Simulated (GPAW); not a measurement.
**How AlP absorbs and reflects light**

Aim: the dielectric function of AlP, and the optical constants that follow from it. The cell comes from an older database entry, whose edges can differ from later determinations, mostly by under a per cent.

Calculated with GPAW 26.7.0; DFT, LDA, plane-wave PAW (GPAW data sets), scalar-relativistic, RPA, optical limit.

The database entry behind the starting cell differs from later determinations by our own check (0.1 to 0.3 % short, probably kX units), so it need not match the best structure at ambient conditions.

### Step 1. The structure

Symmetry: F-43m, No. 216, cubic system. Conventional cell: a = 5.451 Å, b = 5.451 Å, c = 5.451 Å, α = 90.00°, β = 90.00°, γ = 90.00°. P has 4 Al at 2.36 Å nearest. Al has 4 P at 2.36 Å nearest. Farther neighbours are not listed.

### Step 2. Ground state

The self-consistent density comes first; it also tells whether there is a gap, which decides the occupations and the need for a Drude term.

This step: DFT, LDA, plane-wave PAW (GPAW data sets), scalar-relativistic, ground state (GPAW 26.7.0).

gs.py

```python
from ase import Atoms
from ase.dft.bandgap import bandgap
from gpaw import GPAW, PW, FermiDirac

atoms = Atoms(['P', 'Al'],
              cell=[[0.000000000000, 2.725500000000, 2.725500000000],
                    [2.725500000000, 0.000000000000, 2.725500000000],
                    [2.725500000000, 2.725500000000, 0.000000000000]],
              scaled_positions=[[0.750000000000, 0.750000000000, 0.750000000000],
                                [0.000000000000, 0.000000000000, 0.000000000000]],
              pbc=[True, True, True])
atoms.calc = GPAW(mode=PW(500), xc='LDA', kpts={'size': (7, 7, 7), 'gamma': True},
                  occupations=FermiDirac(0.05), maxiter=150, txt='gs.txt')
print('energy (eV)', atoms.get_potential_energy())
print('Fermi level (eV)', atoms.calc.get_fermi_level())
print('valence electrons', atoms.calc.get_number_of_electrons())
print('gap (eV)', bandgap(atoms.calc, output=None)[0])
print('direct gap (eV)', bandgap(atoms.calc, direct=True, output=None)[0])
atoms.calc.write('gs.gpw')
```

Launch:

```bash
OMP_NUM_THREADS=1 python gs.py
```

Numbers of over 12 decimals in the logs are rounded to 6 here.

Output:

```text
__  _  _
 | _ |_)|_||  |
 |__||  | ||/\| - 26.7.0

Versions:
  Python: 3.12.14
  ASE:    3.29.0
  Numpy:  2.5.5
  Scipy:  1.18.1
  Libxc:  7.0.0

Input parameters:
  mode=PW(ecut=500.0),
  kpts=MonkhorstPack(size=(7, 7, 7), gamma=True),
  maxiter=150,
  occupations=Occupations(name='fermi-dirac', width=0.05, fixmagmom=False),
  xc=XC(name='LDA')

Diagonalizing LCAO Hamiltonian
Converting LCAO to pw mode

                    P

       Al

Atoms  # Å, Bohr magnetons
|   | symbol |        x |        y |        z |    initial magnetic moments |
| 0 |      P | 4.088250 | 4.088250 | 4.088250 | ( 0.0000,  0.0000,  0.0000) |
| 1 |     Al | 0.000000 | 0.000000 | 0.000000 | ( 0.0000,  0.0000,  0.0000) |

Unit cell  # Å
| periodic |        x |        y |        z |  lengths |    angles |
|      yes | 0.000000 | 2.725500 | 2.725500 | 3.854439 | 60.000000 |
|      yes | 2.725500 | 0.000000 | 2.725500 | 3.854439 | 60.000000 |
|      yes | 2.725500 | 2.725500 | 0.000000 | 3.854439 | 60.000000 |

Number of symmetries: 24
Symmetry operations  # r_c * U_cc + t_c -> r_c
|    | kind |            matrix            |
|  0 |  E   |  1, 0, 0,  0, 1, 0,  0, 0, 1 |
|  1 |  σ   |  1, 0, 0,  0, 0, 1,  0, 1, 0 |
|  2 |  σ   |  1, 0,-1,  0, 1,-1,  0, 0,-1 |
|  3 |  C3  |  1, 0,-1,  0, 0,-1,  0, 1,-1 |
|  4 |  C3  |  1,-1, 0,  0,-1, 1,  0,-1, 0 |
|  5 |  σ   |  1,-1, 0,  0,-1, 0,  0,-1, 1 |
|  6 |  σ   |  0, 1, 0,  1, 0, 0,  0, 0, 1 |
|  7 |  C3  |  0, 1, 0,  0, 0, 1,  1, 0, 0 |
|  8 |  C2  |  0, 1,-1,  1, 0,-1,  0, 0,-1 |
|  9 |  S4  |  0, 1,-1,  0, 0,-1,  1, 0,-1 |
| 10 |  C3  |  0, 0, 1,  1, 0, 0,  0, 1, 0 |
| 11 |  σ   |  0, 0, 1,  0, 1, 0,  1, 0, 0 |
| 12 |  S4  |  0, 0,-1,  1, 0,-1,  0, 1,-1 |
| 13 |  C3  |  0, 0,-1,  0, 1,-1,  1, 0,-1 |
| 14 |  S4  |  0,-1, 1,  1,-1, 0,  0,-1, 0 |
| 15 |  C2  |  0,-1, 1,  0,-1, 0,  1,-1, 0 |
| 16 |  C3  |  0,-1, 0,  1,-1, 0,  0,-1, 1 |
| 17 |  S4  |  0,-1, 0,  0,-1, 1,  1,-1, 0 |
| 18 |  S4  | -1, 1, 0, -1, 0, 1, -1, 0, 0 |
| 19 |  C3  | -1, 1, 0, -1, 0, 0, -1, 0, 1 |
| 20 |  C3  | -1, 0, 1, -1, 1, 0, -1, 0, 0 |
| 21 |  S4  | -1, 0, 1, -1, 0, 0, -1, 1, 0 |
| 22 |  σ   | -1, 0, 0, -1, 1, 0, -1, 0, 1 |
| 23 |  C2  | -1, 0, 0, -1, 0, 1, -1, 1, 0 |

BZ-sampling:
  Number of BZ points: 343
  Number of IBZ points: 20

  Monkhorst-Pack size: [7, 7, 7]
  Monkhorst-Pack shift: [0, 0, 0]

K-points  # in reciprocal-cell coordinates
|     |                                coordinates |     weight |
|   0 | (  0.00000000,   0.00000000,   0.00000000) | 0.00291545 |
|   1 | (  0.14285714,   0.14285714,   0.00000000) | 0.01749271 |
|   2 | (  0.14285714,   0.14285714,   0.14285714) | 0.02332362 |
|   3 | (  0.28571429,   0.14285714,   0.14285714) | 0.03498542 |
|   4 | (  0.28571429,   0.28571429,   0.00000000) | 0.01749271 |
|   5 | (  0.28571429,   0.28571429,   0.14285714) | 0.06997085 |
|   6 | (  0.28571429,   0.28571429,   0.28571429) | 0.02332362 |
|   7 | (  0.42857143,  -0.28571429,  -0.28571429) | 0.03498542 |
|   8 | (  0.42857143,   0.28571429,  -0.42857143) | 0.13994169 |
|   9 | (  0.42857143,   0.28571429,  -0.28571429) | 0.06997085 |
| ... |                                            |            |
|  19 | (  0.42857143,   0.42857143,   0.42857143) | 0.02332362 |

Plane wave coefficients: 1040
Cutoff: 500.0 eV

Spin-components: 1 (collinear spins)
Bands:           8
Projectors:      10
Spin-degeneracy: 2
Datatype:        complex128

Parallelization:
  kpt:    1
  domain: 1
  band:   1

Density:
  Valence electrons: 8.0
  Components: 1
  Grid points: [20 20 20]
  Charge: 0.0  # |e|

Potential:
  Grid points: [20 20 20]

species:
  P:
    name:    Phosphorus
    id:
    Z:       15.0
    valence: 5
    core:    10
    charge:  0.0  # [|e|]
    compensation charges:
      type: gauss
      rc: 0.30  # [Å]
      lmax: 2
    cutoffs:
      filter: 1.69  # [Å]
      core: 1.81  # [Å]
    projectors
    | kind |    occ | energy [eV] | rcut [Å] |
    |   3s |  2.000 |     -14.015 |    0.953 |
    |   3p |  3.000 |      -5.596 |    0.953 |
    |    s |        |      13.197 |    0.953 |
    |    p |        |      21.615 |    0.953 |
    |    d |        |       0.000 |    0.953 |

    Using partial waves for P as LCAO basis

  Al:
    name:    Aluminium
    id:
    Z:       13.0
    valence: 3
    core:    10
    charge:  0.0  # [|e|]
    compensation charges:
      type: gauss
      rc: 0.34  # [Å]
      lmax: 2
    cutoffs:
      filter: 1.91  # [Å]
      core: 2.36  # [Å]
    projectors
    | kind |    occ | energy [eV] | rcut [Å] |
    |   3s |  2.000 |      -7.830 |    1.085 |
    |   3p |  1.000 |      -2.783 |    1.085 |
    |    s |        |      19.382 |    1.085 |
    |    p |        |      24.428 |    1.085 |
    |    d |        |       0.000 |    1.085 |

    Using partial waves for Al as LCAO basis

Reference energy: -15851.027115  # eV

eigensolver:
  PPCG
  Converge bands: occupied
  niter=2

density mixing:
  MSR1-Mixer
  Pratt-step length: 0.05
  Maximum mixing coefficient: 0.75
  Old densities: 10
  SVD Regularization: 0.005
  Good broyden scale: 1.0
  Trust region scale: 1.0
  Backstep threshold: 4.0
  History deletion threshold: 6.0
  Fourier metric: weight=20.0, sigma=0.015

occupation numbers:
  Fermi-Dirac:
    width: 0.0500  # eV

poisson solver:
  ecut: 4000.0  # eV

xc functional:
  name: None

convergence criteria:
- Maximum [total energy] change in last 3 cyles: 0.0005 eV / valence electron
- Maximum integral of absolute [dens]ity change: 0.0001 electrons / valence electron
- Maximum integral of absolute [eigenst]ate change: 4e-08 eV^2 / valence electron
maximum number of iterations: 150

SCF iterations
|iter     |      energy | eigst |  dens |
|iter:   1||  -11.702512 | -0.20 |       |
|iter:   2||  -11.648622 | -2.22 | -0.77 |
|iter:   3||  -11.389254 | -1.61 | -0.81 |
|iter:   4||  -11.386735 | -3.07 | -1.50 |
|iter:   5||  -11.386717c| -4.32 | -2.10 |
|iter:   6||  -11.386734c| -5.69 | -2.73 |
|iter:   7||  -11.386734c| -7.14 | -3.64 |
|iter:   8||  -11.386734c| -7.61c| -4.19c|

Converged in 8 steps
SCF loop duration: 1.617 s (0.202 s/step)
Energy contributions relative to reference atoms: (reference = -15851.027115)

Energy contributions:
  Kinetic:          15.123506
  Coulomb:         -13.306254
  Zero:             -0.018106
  External:          0.000000
  Xc:              -13.185881
  Entropy:          -0.000000
  Spinorbit:         0.000000
  ----------------------------
  Free energy:     -11.386734
  Extrapolated:    -11.386734

dipole moment: (-6.441046, -6.441046, -6.441046)  # |e|*Ang

Fermi level: 4.891
Eigenvalues  # (at kpt = [0.000, 0.000, 0.000])
| band index |      eig [eV] | occ [0-2] |
|          0 |        -7.422 |     2.000 |
|          1 |         4.122 |     2.000 |
|          2 |         4.122 |     2.000 |
|          3 |         4.122 |     2.000 |
|          4 |         7.277 |     0.000 |
|          5 |         8.601 |     0.000 |
|          6 |         8.601 |     0.000 |
|          7 |         8.601 |     0.000 |

Gap: 1.566 eV
Transition (v -> c):
  (s=0, k=0, n=3, [0.00, 0.00, 0.00]) -> (s=0, k=16, n=4, [0.43, 0.43, 0.00])
Direct/indirect transitions are different
Direct gap: 3.155 eV
Transition at: (s=0, k=0, n=3, [0.00, 0.00, 0.00])

--- standard output ---
energy (eV) -11.386734
Fermi level (eV) 4.891193
valence electrons 8.0
gap (eV) 1.565561
direct gap (eV) 3.155022
```

Wall time 2.7 s (1 thread of Arm Neoverse V2, shared host); peak memory 0.13 GiB.

Numbers from this step:

```
energy                 : -11.39 eV
Fermi energy           : 4.891 eV
gap on the k-mesh      : 1.566 eV
direct gap on the mesh : 3.155 eV
electrons              : 8
```

There is a gap, 1.57 eV on this mesh (points off the mesh can give less), so no carriers' term is needed.

### Step 3. Bands for the response

At the fixed density, many empty bands are solved on the mesh of the response, since the spectrum sums over them.

This step: DFT, LDA, plane-wave PAW (GPAW data sets), scalar-relativistic, bands at fixed density (GPAW 26.7.0).

nscf.py

```python
from ase.dft.bandgap import bandgap
from gpaw import GPAW, FermiDirac

calc = GPAW('gs.gpw').fixed_density(kpts={'size': (11, 11, 11), 'gamma': True}, nbands=31, convergence={'bands': 25},
                                    occupations=FermiDirac(0.001), txt='nscf.txt')
print('gap (eV)', bandgap(calc, output=None)[0])
print('direct gap (eV)', bandgap(calc, direct=True, output=None)[0])
print('top band over the Fermi level (eV)', min(calc.get_eigenvalues(kpt=k)[24] for k in range(len(calc.get_ibz_k_points()))) - calc.get_fermi_level())
calc.write('full.gpw', mode='all')
```

Launch:

```bash
OMP_NUM_THREADS=1 python nscf.py
```

Output:

```text
Diagonalizing LCAO Hamiltonian
Converting LCAO to pw mode
convergence criteria:
- Maximum integral of absolute [eigenst]ate change: 4e-08 eV^2 / valence electron
maximum number of iterations: 150

SCF iterations
|iter     |      energy | eigst |  dens |
|iter:   1||             | +3.43 |       |
|iter:   2||             | +1.68 |       |
|iter:   3||             | -0.49 |       |
|iter:   4||             | -1.91 |       |
|iter:   5||             | -3.41 |       |
|iter:   6||             | -4.68 |       |
|iter:   7||             | -6.16 |       |
|iter:   8||             | -7.20 |       |
|iter:   9||             | -7.72c|       |
SCF steps: 9
  __  _  _
 | _ |_)|_||  |
 |__||  | ||/\| - 26.7.0

Versions:
  Python: 3.12.14
  ASE:    3.29.0
  Numpy:  2.5.5
  Scipy:  1.18.1
  Libxc:  7.0.0

Input parameters:
  mode=PW(ecut=500.0),
  convergence={'bands': 25},
  gpts=array([20, 20, 20]),
  kpts=MonkhorstPack(size=(11, 11, 11), gamma=True),
  maxiter=150,
  nbands=31,
  occupations=Occupations(name='fermi-dirac', width=0.001, fixmagmom=False),
  parallel={},
  xc=XC(name='LDA')

--- standard output ---
gap (eV) 1.488804
direct gap (eV) 3.155022
top band over the Fermi level (eV) 27.500471
```

It took 20 s on 1 thread; peak memory 0.17 GiB.

This step gave:

- gap on the k-mesh: 1.489 eV

### Step 4. Dielectric function, RPA

Transitions between filled and empty bands, summed over the zone, give the optical response, so mesh, band count and broadening shape it.

The induced potential is part of this response.

This step: DFT, LDA, plane-wave PAW (GPAW data sets), scalar-relativistic, RPA, optical limit (GPAW 26.7.0).

df.py

```python
from gpaw.response.df import DielectricFunction

df = DielectricFunction('full.gpw', frequencies={'type': 'nonlinear', 'domega0': 0.03, 'omega2': 8},
                        ecut=50,
                        eta=0.15,
                        nbands=25,
                        txt='df.txt')
for direction in ['x']:
    df.get_dielectric_function(xc='RPA', direction=direction, filename=f'df_{direction}.csv')
```

Launch:

```bash
OMP_NUM_THREADS=1 python df.py
```

Output:

```text
Using integrator: PointIntegrator
NonLinearFrequencyDescriptor(from 0.000 to 43.870 eV, 448 points)
Nonperiodic BCs:  [False False False]
Using integrator: PointIntegrator
NonLinearFrequencyDescriptor(from 0.000 to 43.870 eV, 448 points)
Nonperiodic BCs:  [False False False]

Calculating chi0 body with:
    Ground state adapter containing:
    Number of spins: 1
    Number of kpoints: 1331
    Number of irreducible kpoints: 56
    Number of completely occupied states: 4
    Number of partially occupied states: 4

    Linear response parametrization:
    q_c: [0.0, 0.0, 0.0]
    Number of frequency points: 448
    Planewave cutoff: 50.0
    Number of bands: 25
    Number of planewaves: 27
    Broadening (eta): 0.15

Integrating chi0 body.

Symmetries of q_c:
    Direct symmetries (Uq -> q): 24
    Indirect symmetries (TUq -> q): 24
In total 48 allowed symmetries.

56 groups of equivalent kpoints. 95.792637% reduction.

Integral kind: spectral function

Calculating chi0 optical extensions with:
    Ground state adapter containing:
    Number of spins: 1
    Number of kpoints: 1331
    Number of irreducible kpoints: 56
    Number of completely occupied states: 4
    Number of partially occupied states: 4

    Linear response parametrization:
    Number of frequency points: 448
    Planewave cutoff: 50.0
    Number of bands: 25
    Number of planewaves: 27
    Broadening (eta): 0.15
Integrating chi0 head and wings.

Symmetries of q_c:
    Direct symmetries (Uq -> q): 24
    Indirect symmetries (TUq -> q): 24
In total 48 allowed symmetries.

56 groups of equivalent kpoints. 95.792637% reduction.

Integral kind: spectral function wings
```

Run time: 3.2 s. Hardware: 1 thread; peak memory 0.21 GiB.

Numbers from this step:

```
electronic dielectric constant ε∞, mean over x, y and z (by symmetry where fewer were run) : 8.002
main peak of Im epsilon, first axis                                                        : 4.410 eV
```

Some rows of df_x.csv (energy; Re and Im without local fields; Re and Im with them):

```text
0.000000, 9.061095, 0.000000, 8.002287, 0.000000
0.429336, 9.128440, 0.047740, 8.058804, 0.040061
0.878195, 9.351766, 0.103993, 8.246173, 0.087229
1.347938, 9.787119, 0.179781, 8.611231, 0.150703
1.840057, 10.550791, 0.299249, 9.251170, 0.250707
2.356191, 11.914473, 0.532388, 10.393735, 0.446413
2.898142, 14.712157, 1.229502, 12.745520, 1.044478
3.467895, 20.624014, 6.994582, 17.564068, 6.062509
4.067647, 17.397520, 22.396229, 14.780569, 17.912354
4.699832, 1.603456, 20.714059, 2.200334, 16.997383
5.367152, -2.433365, 15.116564, -0.858404, 11.905709
6.072622, -5.425452, 7.749597, -4.237876, 6.772269
6.819608, -4.422902, 5.081131, -3.141442, 4.615608
7.611886, -4.008351, 4.228831, -2.713912, 4.026948
8.453705, -3.355720, 2.222639, -2.584803, 2.476794
9.349861, -2.843940, 1.718730, -2.168950, 2.335525
10.305790, -2.197149, 1.188177, -1.665103, 1.782747
11.327680, -1.417903, 0.651689, -1.272428, 0.948909
12.422601, -0.902404, 0.470180, -0.780009, 0.658107
13.598673, -0.471526, 0.310201, -0.395517, 0.396553
```

Values under the direct gap are tails of Lorentzian lines. Table of Im ε, E ∥ x by photon energy; read off at these points:

| photon energy (eV) | Im ε, E ∥ x |
| --- | --- |
| 0.00 | 0 |
| 0.50 | 0.0470 |
| 1.00 | 0.102 |
| 1.50 | 0.177 |
| 2.00 | 0.297 |
| 2.50 | 0.538 |
| 3.00 | 1.34 |
| 3.50 | 6.66 |
| 4.00 | 16.6 |
| 4.42 | 21.5 |
| 4.50 | 20.1 |
| 5.00 | 14.7 |
| 5.50 | 13.7 |
| 5.56 | 14.1 |
| 6.00 | 7.11 |
| 6.50 | 6.14 |
| 7.00 | 4.53 |
| 7.50 | 4.18 |
| 8.00 | 3.61 |
| 8.50 | 2.41 |
| 9.00 | 2.24 |
| 9.50 | 1.72 |
| 10.00 | 1.67 |
| 10.50 | 1.40 |
| 11.00 | 1.05 |
| 11.50 | 0.784 |
| 12.00 | 0.807 |
| 12.50 | 0.659 |
| 13.00 | 0.483 |
| 13.50 | 0.409 |

Table of Re ε, E ∥ x by photon energy:

| photon energy (eV) | Re ε, E ∥ x |
| --- | --- |
| 0.0 | 8.00 |
| 0.5 | 8.08 |
| 1.0 | 8.32 |
| 1.5 | 8.78 |
| 2.0 | 9.54 |
| 2.5 | 10.9 |
| 3.0 | 13.5 |
| 3.5 | 17.5 |
| 4.0 | 16.7 |
| 4.5 | 3.11 |
| 5.0 | -1.50 |
| 5.5 | -1.53 |
| 6.0 | -4.81 |
| 6.5 | -4.46 |
| 7.0 | -2.73 |
| 7.5 | -2.93 |
| 8.0 | -3.34 |
| 8.5 | -2.54 |
| 9.0 | -1.80 |
| 9.5 | -2.25 |
| 10.0 | -1.30 |
| 10.5 | -1.73 |
| 11.0 | -1.25 |
| 11.5 | -1.10 |
| 12.0 | -0.958 |
| 12.5 | -0.758 |
| 13.0 | -0.604 |
| 13.5 | -0.448 |

The refractive index n and extinction k by photon energy:

| photon energy (eV) | n | k |
| --- | --- | --- |
| 0.0 | 2.83 | 0 |
| 0.5 | 2.84 | 0.00826 |
| 1.0 | 2.88 | 0.0177 |
| 1.5 | 2.96 | 0.0298 |
| 2.0 | 3.09 | 0.0481 |
| 2.5 | 3.30 | 0.0816 |
| 3.0 | 3.67 | 0.182 |
| 3.5 | 4.26 | 0.782 |
| 4.0 | 4.48 | 1.85 |
| 4.5 | 3.42 | 2.93 |
| 5.0 | 2.57 | 2.85 |
| 5.5 | 2.48 | 2.77 |
| 6.0 | 1.37 | 2.59 |
| 6.5 | 1.25 | 2.45 |
| 7.0 | 1.13 | 2.00 |
| 7.5 | 1.04 | 2.00 |
| 8.0 | 0.888 | 2.03 |
| 8.5 | 0.693 | 1.74 |
| 9.0 | 0.733 | 1.53 |
| 9.5 | 0.539 | 1.59 |
| 10.0 | 0.640 | 1.31 |
| 10.5 | 0.498 | 1.41 |
| 11.0 | 0.438 | 1.20 |
| 11.5 | 0.354 | 1.11 |
| 12.0 | 0.384 | 1.05 |
| 12.5 | 0.351 | 0.939 |
| 13.0 | 0.291 | 0.830 |
| 13.5 | 0.281 | 0.726 |

Values under the direct gap are tails of Lorentzian lines. Im ε, E ∥ x against photon energy; read off at these points:

| photon energy (eV) | without local fields | with local fields |
| --- | --- | --- |
| 0.00 | 0 | 0 |
| 0.50 | 0.0560 | 0.0470 |
| 1.00 | 0.121 | 0.102 |
| 1.50 | 0.211 | 0.177 |
| 2.00 | 0.354 | 0.297 |
| 2.50 | 0.641 | 0.538 |
| 3.00 | 1.56 | 1.34 |
| 3.50 | 7.69 | 6.66 |
| 4.00 | 20.7 | 16.6 |
| 4.38 | 26.6 | 21.4 |
| 4.42 | 26.3 | 21.5 |
| 4.50 | 23.8 | 20.1 |
| 5.00 | 17.5 | 14.7 |
| 5.50 | 16.7 | 13.7 |
| 6.00 | 7.89 | 7.11 |
| 6.50 | 6.24 | 6.14 |
| 7.00 | 4.94 | 4.53 |
| 7.50 | 4.32 | 4.18 |
| 8.00 | 3.08 | 3.61 |
| 8.50 | 2.14 | 2.41 |
| 9.00 | 2.12 | 2.24 |
| 9.50 | 1.27 | 1.72 |
| 10.00 | 1.53 | 1.67 |
| 10.50 | 0.878 | 1.40 |
| 11.00 | 0.807 | 1.05 |
| 11.50 | 0.589 | 0.784 |
| 12.00 | 0.565 | 0.807 |
| 12.50 | 0.471 | 0.659 |
| 13.00 | 0.357 | 0.483 |
| 13.50 | 0.305 | 0.409 |

Values under the direct gap are tails of Lorentzian lines. The loss function −Im 1/ε at q → 0, E ∥ x by energy loss; read off at these points:

| energy loss (eV) | loss function −Im 1/ε at q → 0, E ∥ x |
| --- | --- |
| 0.0 | 0 |
| 0.5 | 7.2e-4 |
| 1.0 | 0.00147 |
| 1.5 | 0.00229 |
| 2.0 | 0.00326 |
| 2.5 | 0.00455 |
| 3.0 | 0.00730 |
| 3.5 | 0.0190 |
| 4.0 | 0.0299 |
| 4.5 | 0.0487 |
| 5.0 | 0.0675 |
| 5.5 | 0.0721 |
| 6.0 | 0.0967 |
| 6.5 | 0.107 |
| 7.0 | 0.162 |
| 7.5 | 0.161 |
| 8.0 | 0.149 |
| 8.5 | 0.197 |
| 9.0 | 0.271 |
| 9.5 | 0.214 |
| 10.0 | 0.374 |
| 10.5 | 0.283 |
| 11.0 | 0.393 |
| 11.5 | 0.430 |
| 12.0 | 0.514 |
| 12.5 | 0.653 |
| 13.0 | 0.808 |
| 13.5 | 1.11 |

At chosen wavelengths:

| wavelength (nm) | n | k | R (%) | 1/α |
| --- | --- | --- | --- | --- |
| 1550 | 2.86 | 0.014 | 23.3 | 9.0 µm |
| 1064 | 2.91 | 0.021 | 23.8 | 4.0 µm |
| 633 | 3.08 | 0.046 | 26.0 | 1.1 µm |
| 532 | 3.21 | 0.067 | 27.6 | 629 nm |
| 450 | 3.46 | 0.115 | 30.4 | 312 nm |
| 405 | 3.74 | 0.211 | 33.5 | 153 nm |
| 308 | 4.44 | 1.939 | 46.8 | 13 nm |

Below the direct gap, k and the depth come from the tails of the Lorentzian lines, not from transitions.

Rows near the edge hang on the gap, which this functional as a rule makes too small, and phonon-assisted absorption is left out.

### Step 5. Results

```
electronic dielectric constant ε∞, mean over x, y and z (by symmetry where fewer were run) (RPA) : 8.00
main peak of Im epsilon, first axis                                                              : 4.41 eV
```

**Reading.** At this level (LDA, RPA) AlP has ε∞ = 8.00 and n = 2.86 at 1550 nm, and Im ε peaks at 4.4 eV. On the mesh the gap is 1.49 eV and the least direct gap 3.16 eV, so on this mesh the band edges lie at different points. Local fields change the static value along x from 9.06 to 8.00 (-12 %). Distinct maxima of Im ε, read by a parabola through the highest points, lie at 4.41 eV (22) and 5.56 eV (14). Excitons and phonon-assisted transitions are missing; LDA gaps are as a rule too small, which pulls the onset down and ε∞ up. The sum runs over mesh points, so small or evenly spaced maxima can still be ripples of the mesh.

[Machine, clock and banner lines and Python warnings are left out of the logs.]

[Logs are printed without paths, hosts, clocks, repeated set-up lines and the standing remarks that a program may print on its own settings, such as how far it seeks lower states.]

[Hosts, paths, dates, database ids (printed as entryN), source tags and the programs' standing remarks are cut or masked in the printed files.]
